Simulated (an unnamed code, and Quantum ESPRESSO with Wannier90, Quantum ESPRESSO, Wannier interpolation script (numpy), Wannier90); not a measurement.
# Do two codes agree on the Hall response of FeCo?

Aim: run one cell of FeCo through two programs and see how far the Hall conductivities agree.

Program: unnamed code, and Quantum ESPRESSO with Wannier90. Level of theory: PBE, plane waves, spinors with spin–orbit coupling; Wannier interpolation. Results are calculated unless marked as measured.

Most raw output is cut from this account.

## Step 1: Starting point

Symmetry: Pm-3m, No. 221, cubic system. Conventional cell: a = 2.857 Å, b = 2.857 Å, c = 2.857 Å, α = 90.00°, β = 90.00°, γ = 90.00°. Nearest to Fe lie 8 Co at 2.47 Å. Co has 8 Fe at 2.47 Å nearest. Farther neighbours are not listed.

The cell is taken from the Crystallography Open Database. 

## Step 2: Self-consistent run, the unnamed code

Without spin–orbit coupling the anomalous Hall conductivity of a collinear magnet vanishes, so the run uses two-component states. It also sets the energy scale for the windows of the Wannier step. With the coupling on, the direction of the moments lowers the symmetry and decides which components may be finite. A path through the zone is solved too, as a test for the model.

Starting order: parallel moments, majority spin along (0.71, 0.71, 0.00).

Input file input.yaml:

```yaml
crystal:
  lattice:
    - [2.857, 0.0, 0.0]
    - [0.0, 2.857, 0.0]
    - [0.0, 0.0, 2.857]
  atoms:
    - { symbol: Fe, position: [0.5, 0.5, 0.5], spin: 2.8, spin_axis: [0.70710678, 0.70710678, 0.0] }
    - { symbol: Co, position: [0.0, 0.0, 0.0], spin: 1.8, spin_axis: [0.70710678, 0.70710678, 0.0] }
kpoints:
  mp_grid: { grid: [7, 7, 7] }
  band_path:
    path:
      - [0.0, 0.0, 0.0]
      - [0.0, 0.5, 0.0]
      - [0.5, 0.5, 0.0]
      - [0.0, 0.0, 0.0]
      - [0.5, 0.5, 0.5]
      - [0.0, 0.5, 0.0]
    npoints: 15
scf:
  occupations: { method: fermi_dirac, width: 0.05 }
  n_extra_bands: 21
  max_iter: 120
hamiltonian:
  xc: pbe
  pseudopotentials: { kind: nc_fr }
magnetization:
  noncollinear: true
  spin_orbit: true
basis:
  ecutwfc: 1040.0
output:
  write_bands: true
  eigenvalues: true
checkpoint:
  write: ck
```

Launch:

```
> dft run input.yaml --threads 4 --pin off --max-ram 8192MiB --backend cpu --events-out ev --progress --plain --runs-dir out
```

Run time: 72 s. Hardware: 4 threads of Arm Neoverse N1, shared host; peak memory 0.72 GiB; 4.7 min of CPU time.

Numbers from this step:

* Fermi energy: 18.41 eV
* magnetization: 4.552 μB

The run ends ferromagnetic, in the typed pattern.

The cutoff lies under the one recommended for these potentials, to save time; total energies need not be converged at it.

## Step 3: Overlaps and projections

Hall sums need up to millions of k-points, far too many to solve directly. Wannier functions carry the Hamiltonian from a coarse mesh to any point. States in the frozen window are kept exactly on the mesh, and the wide outer window gives the s and p orbitals states to project on.

Trial orbitals: Fe 4s, Fe 4p, Fe 3d, Co 4s, Co 4p and Co 3d (36 spinor functions). The windows are counted from the Fermi energy of the run before: outer to 48.0 eV above it, frozen to 3.0 eV.

input.yaml, the sections that differ from step 2:

```yaml
kpoints:
  mp_grid: { grid: [7, 7, 7] }
checkpoint:
  read: ck
  post_process_only: true
output:
  wannier:
    kmesh: [5, 5, 5]
    projections:
      - { species: Fe, l: s, shell: 4 }
      - { species: Fe, l: p, shell: 4 }
      - { species: Fe, l: d, shell: 3 }
      - { species: Co, l: s, shell: 4 }
      - { species: Co, l: p, shell: 4 }
      - { species: Co, l: d, shell: 3 }
    seedname: w
    disentanglement:
      window: [9.17, 66.41]
      frozen_window: [9.17, 21.41]
      conv_tol: 1.0e-07
      mix: 1.0
    minimise: true
    conv_tol: 1.0e-05
    max_iter: 1500
    write_tb: true
    ahc: { kmesh: [15, 15, 15], sigma_tolerance_s_per_cm: 25.0 }
# crystal, scf, hamiltonian, magnetization, basis: as in step 2
```

Run time: 3.1 min. Hardware: 4 threads; peak memory 1.4 GiB; 12 min of CPU time.

Numbers from this step:

* gauge-invariant spread: 20.05 Å²
* total spread: 24.80 Å²
* line searches of the spread: 29
* subspace iterations: 45
* mean miss of frozen states between mesh points: 0.004687 eV

The run warns that some states missed the solver's threshold; the test on the path below shows whether that reached the model.

## Step 4: Sums over the zone

Now the model is summed over the zone. Several meshes show the convergence; the finer ones use the symmetry of the state to skip equivalent points.

A script picks the subspace from the projections, lowers the spread by a short descent, and takes spin and orbital operators from the orthonormalised projections. Pairs of states closer than 0.02 eV are damped in the spin and orbital sums (the key broadening serves the optics alone). Meshes are rounded to multiples of the Wannier mesh, and the results are averaged over the point group, which imposes its zeros and equalities. The tops of the windows are set anew from the energies on the Wannier mesh. The key l_leaves_out drops the listed p shells from the orbital operator. Vectors are given as (σ_yz, σ_zx, σ_xy). The axis is that of the majority spin, which the programs print as a positive magnetization (up less down electrons); the magnetic moment of electrons points against their spin, so papers that count along it give the other sign.

Input file berry.in:

```
seed = w
model = projections
fermi_energy = 18.41393
temperature = 300
threads = 4
electrons = 17
moments = 1.942 1.942 -0.000  1.263 1.263 -0.000
meshes = 25 25 25  50 50 50  75 75 75
reduce_mesh = true
outer_window = 9.17 66.16
frozen_window = 9.17 21.41
subspace_iterations = 15
spread_steps = 150
start = atomic
l_leaves_out = 2 5  # p shells of the metals
broadening = 0.05
plane = -0.5 -0.5 -0.0  1 0 0  0 1 0
plane_points = 61
node_window = 0.2
node_mesh = 14
tight_binding_limit = true
bands_file = bands.tsv
path = 0 0 0  0 0.5 0  0.5 0.5 0  0 0 0  0.5 0.5 0.5  0 0.5 0
check_window = 1.5
```

Launch:

```
> python berry.py berry.in
```

The job ended after 4.5 min (4 threads; peak memory 0.58 GiB).

The model follows the run's bands within 1.5 eV of the Fermi energy to 5.4 meV r.m.s. and 38 meV at worst, inside the 50 and 400 meV that were set as limits.

On the meshes from coarse to fine the Hall conductivity along the spin axis at 300 K reads -252, -320 and -235 S/cm. The last step changes it by about 36 %, so the sum is not converged.

T = 300 K, mesh [75, 75, 75]. Table of anomalous Hall conductivity, yz = zx by shift of the Fermi energy, zero at the neutral filling:

```
shift of the Fermi energy (eV)  anomalous Hall conductivity, yz = zx (S/cm)
                         -1.50                                          534
                         -1.35                                        -73.7
                         -1.20                                         -455
                         -1.05                                         -493
                         -0.95                                         -285
                         -0.80                                         -115
                         -0.65                                         -130
                         -0.50                                        -77.4
                         -0.35                                        -78.5
                         -0.20                                         -134
                         -0.05                                         -163
                          0.00                                         -166
                          0.05                                         -154
                          0.20                                         34.7
                          0.35                                         -346
                          0.50                                         -575
                          0.65                                         -169
                          0.80                                         94.7
                          0.95                                          171
                          1.05                                         73.8
                          1.20                                         -186
                          1.35                                        -30.5
                          1.50                                         -145
```

## Step 5: The state with spin–orbit coupling, Quantum ESPRESSO

The second program starts from the same cell and the same pattern of moments (typed as fractions of the valence charge, somewhat larger).

Starting order: parallel moments, majority spin along (0.71, 0.71, 0.00).

Input file scf.in:

```
&control
  calculation = 'scf', prefix = 'w', outdir = './tmp', pseudo_dir = './pseudo'
/
&system
  ibrav = 0, nat = 2, ntyp = 2
  ecutwfc = 82
  occupations = 'smearing', smearing = 'fd', degauss = 0.003675
  nbnd = 55
  noncolin = .true., lspinorb = .true.
  starting_magnetization(1) = 0.263, angle1(1) = 90.0000, angle2(1) = 45.0000
  starting_magnetization(2) = 0.159, angle1(2) = 90.0000, angle2(2) = 45.0000
/
&electrons
  conv_thr = 1e-09, mixing_beta = 0.4, mixing_mode = 'plain', electron_maxstep = 100
/
CELL_PARAMETERS angstrom
 2.85700000 0.00000000 0.00000000
 0.00000000 2.85700000 0.00000000
 0.00000000 0.00000000 2.85700000
ATOMIC_SPECIES
 Fe 1.0 Fe.upf
 Co 1.0 Co.upf
ATOMIC_POSITIONS crystal
 Fe 0.50000000 0.50000000 0.50000000
 Co 0.00000000 0.00000000 0.00000000
K_POINTS automatic
 7 7 7 0 0 0
```

Launch:

```
> OMP_NUM_THREADS=1 mpirun -n 4 pw.x -nk 4 -in scf.in > scf.out
```

This step gave:

```yaml
fermi_energy: 18.41 eV
magnetization: 3.22, 3.22, 0 μB
absolute_magnetization: 4.89 μB
```

The run ends ferromagnetic, in the typed pattern.

## Step 6: States on the Wannier mesh

This interface needs every point of a uniform mesh, without symmetry, and many empty states for the outer window.

Input file nscf.in:

```
&control
  calculation = 'nscf', prefix = 'w', outdir = './tmp', pseudo_dir = './pseudo', verbosity = 'low'
/
&system
  ibrav = 0, nat = 2, ntyp = 2
  ecutwfc = 82
  occupations = 'smearing', smearing = 'fd', degauss = 0.003675
  nbnd = 90
  noncolin = .true., lspinorb = .true.
  starting_magnetization(1) = 0.263, angle1(1) = 90.0000, angle2(1) = 45.0000
  starting_magnetization(2) = 0.159, angle1(2) = 90.0000, angle2(2) = 45.0000
  nosym = .true., noinv = .true.
/
&electrons
  conv_thr = 1e-09, mixing_beta = 0.4, mixing_mode = 'plain', electron_maxstep = 100, diago_full_acc = .true.
/
CELL_PARAMETERS angstrom
 2.85700000 0.00000000 0.00000000
 0.00000000 2.85700000 0.00000000
 0.00000000 0.00000000 2.85700000
ATOMIC_SPECIES
 Fe 1.0 Fe.upf
 Co 1.0 Co.upf
ATOMIC_POSITIONS crystal
 Fe 0.50000000 0.50000000 0.50000000
 Co 0.00000000 0.00000000 0.00000000
K_POINTS crystal
125
 0.0000000000 0.0000000000 0.0000000000 0.00800000
 0.0000000000 0.0000000000 0.2000000000 0.00800000
 0.0000000000 0.0000000000 0.4000000000 0.00800000
 ... (the rest of the uniform mesh)
```

Launch:

```
> OMP_NUM_THREADS=1 mpirun -n 4 pw.x -nk 4 -in nscf.in > nscf.out
```

## Step 7: The interface to Wannier90

Overlaps between neighbouring points give spreads and the position operator; the spin matrices serve the spin current.

Input file pw2wan.in:

```
&inputpp
  outdir = './tmp', prefix = 'w', seedname = 'w'
  write_mmn = .true., write_amn = .true., write_spn = .true., spn_formatted = .true.
/
```

Launch:

```
> OMP_NUM_THREADS=1 mpirun -n 4 pw2wannier90.x -in pw2wan.in > pw2wannier90.out
```

## Step 8: Wannier90

The subspace is chosen for smoothness across the zone with the frozen states kept; with no localisation steps the functions are the projections of the trial orbitals on that subspace.

Input file w.win:

```
num_wann = 36
num_bands = 74
exclude_bands = 1-16
dis_win_max = 68.37
dis_froz_max = 21.41
dis_num_iter = 100
dis_conv_tol = 1e-7
dis_mix_ratio = 0.8
num_iter = 0
conv_tol = 1e-6
conv_window = 4
num_print_cycles = 50
guiding_centres = true
spinors = true
spn_formatted = true
write_u_matrices = true
begin projections
f=0.500000,0.500000,0.500000:s;p;d
f=0.000000,0.000000,0.000000:s;p;d
end projections
begin unit_cell_cart
ang
 2.85700000 0.00000000 0.00000000
 0.00000000 2.85700000 0.00000000
 0.00000000 0.00000000 2.85700000
end unit_cell_cart
begin atoms_frac
Fe 0.50000000 0.50000000 0.50000000
Co 0.00000000 0.00000000 0.00000000
end atoms_frac
mp_grid = 5 5 5
begin kpoints
 0.0000000000 0.0000000000 0.0000000000
 0.0000000000 0.0000000000 0.2000000000
 0.0000000000 0.0000000000 0.4000000000
 ... (the rest of the uniform mesh)
end kpoints
```

Launch:

```
> OMP_NUM_THREADS=1 mpirun -n 4 wannier90.x w > wannier90.out
```

This step gave:

```yaml
gauge_invariant_spread: 19.67 Å²
diagonal_spread: 3.48e-6 Å²
off_diagonal_spread: 16.38 Å²
total_spread: 36.05 Å²
```

Interpolated by postw90 (geninterp) along a path through the zone, the model misses the run's bands near the Fermi energy by 8.4 meV r.m.s. (85 meV at most).

## Step 9: Berry-phase sums

The same sums are made on Wannier90's model.

A script takes Wannier90's subspace and gauge as they are, with no iterations of its own, and reads the exact spin matrices. Pairs of states closer than 0.02 eV are damped in the spin and orbital sums (the key broadening serves the optics alone). Meshes are rounded to multiples of the Wannier mesh, and the results are averaged over the point group, which imposes its zeros and equalities. The key l_leaves_out drops the listed p shells from the orbital operator. Vectors are given as (σ_yz, σ_zx, σ_xy). The axis is that of the majority spin, which the programs print as a positive magnetization (up less down electrons); the magnetic moment of electrons points against their spin, so papers that count along it give the other sign.

Input file berry.in:

```
seed = w
model = wannier90
reduce_mesh = true
fermi_energy = 18.41455
temperature = 300
threads = 4
electrons = 17
moments = 2.031 2.031 0.000  1.288 1.288 0.000
meshes = 25 25 25  50 50 50  75 75 75
outer_window = 9.12 68.37
frozen_window = 9.12 21.41
l_leaves_out = 2 5  # p shells of the metals
broadening = 0.05
plane = -0.0 -0.5 -0.5  0 1 0  0 0 1
plane_points = 61
node_window = 0.2
node_mesh = 14
```

Launch:

```
> python berry.py berry.in
```

Wall time 3.6 min (4 threads); peak memory 0.6 GiB.

The model follows the run's bands within 1.5 eV of the Fermi energy to 8.4 meV r.m.s. and 85 meV at worst, inside the 50 and 400 meV that were set as limits.

On the meshes from coarse to fine the Hall conductivity along the spin axis at 300 K reads -239, -249 and -220 S/cm. The last step changes it by about 13 %, so the sum is not converged.

## Step 10: The two chains compared

Potentials: norm-conserving in the unnamed code, norm-conserving in Quantum ESPRESSO (the same PseudoDojo files). Cutoffs 1040 and 1115.7 eV, self-consistent meshes 7×7×7 and 7×7×7, smearing 0.05 and 0.05 eV.

```
                                              quantity   unnamed  Quantum ESPRESSO
          Hall conductivity along the spin axis (S/cm)      -235              -220
miss along the path near the Fermi energy, r.m.s. (eV)  0.005354            0.0084
```

The runs together, line yz. Anomalous Hall conductivity, yz against shift of the Fermi energy, zero at the neutral filling:

```
shift of the Fermi energy (eV)  unnamed (S/cm)  Quantum ESPRESSO (S/cm)
                         -1.50            534                      596
                         -1.35          -73.7                     -112
                         -1.20           -455                     -451
                         -1.05           -493                     -430
                         -0.95           -285                     -235
                         -0.80           -115                     -123
                         -0.65           -130                     -127
                         -0.50          -77.4                    -93.9
                         -0.35          -78.5                    -81.4
                         -0.20           -134                     -106
                         -0.05           -163                     -158
                          0.00           -166                     -156
                          0.05           -154                     -138
                          0.20           34.7                     36.3
                          0.35           -346                     -327
                          0.50           -575                     -592
                          0.65           -169                     -157
                          0.80           94.7                     80.1
                          0.95            171                      107
                          1.05           73.8                       44
                          1.20           -186                      -94
                          1.35          -30.5                    -13.5
                          1.50           -145                     -125
```

## Step 11: What came out

| Quantity | Value |
| --- | --- |
| Hall conductivity along the spin axis, the unnamed code | -235 S/cm |
| Hall conductivity along the spin axis, Quantum ESPRESSO | -220 S/cm |

The Hall conductivities, -235 and -220, differ by 6.4 % of the larger, which lies inside the last mesh step of the sums (85), so no difference between the programs is shown. In doubt for the unnamed code: the Hall value (not converged in the mesh). A shift of the Fermi energy by ±0.1 eV moves the largest component of the unnamed-code model between -166 and -113 S/cm. In doubt for Quantum ESPRESSO: the Hall value (not converged in the mesh). Over the scan the two curves (yz) lie furthest apart at a shift of 1.20 eV (-186 against -94), which is 15 % of the larger curve's peak. Both models are summed by one script on like meshes, so this tests the states and the Wannier functions, not the sum. The spin operators differ too: projected for the unnamed code, exact for Quantum ESPRESSO. postw90, at 0 K, on coarse meshes and at the typed Fermi energy, gives a Hall vector of (-196, -196, 0) S/cm on 20×20×20; sums at 0 K on such meshes scatter, so these are rough checks. The self-consistent runs give net moments of 4.55 and 4.55 μB a cell. No headline spin Hall value is taken, since the listed components don't have their spin along these moments. Only the intrinsic part is computed; wherever there are carriers, scattering adds side-jump and skew parts of either sign. The typed magnetic state was kept; it was not shown to be the lowest, and a real sample may order otherwise.

[Logs and program files are shortened in this print: banners, set-up blocks, solver, clock and traceback lines can be left out without a mark of their own.]

[Logs are printed without paths, hosts, clocks, repeated set-up lines and the standing remarks that a program may print on its own settings, such as how far it seeks lower states.]

[Hosts, paths, dates, database ids (printed as entryN), source tags and the programs' standing remarks are cut or masked in the printed files.]

[Where a cell is said to come from a database of computed structures, the database is the Materials Project.]

[Lattice constants of own cells that a recipe calls measured were typed without a cited source.]

[This study's Quantum ESPRESSO runs used version 7.5.]
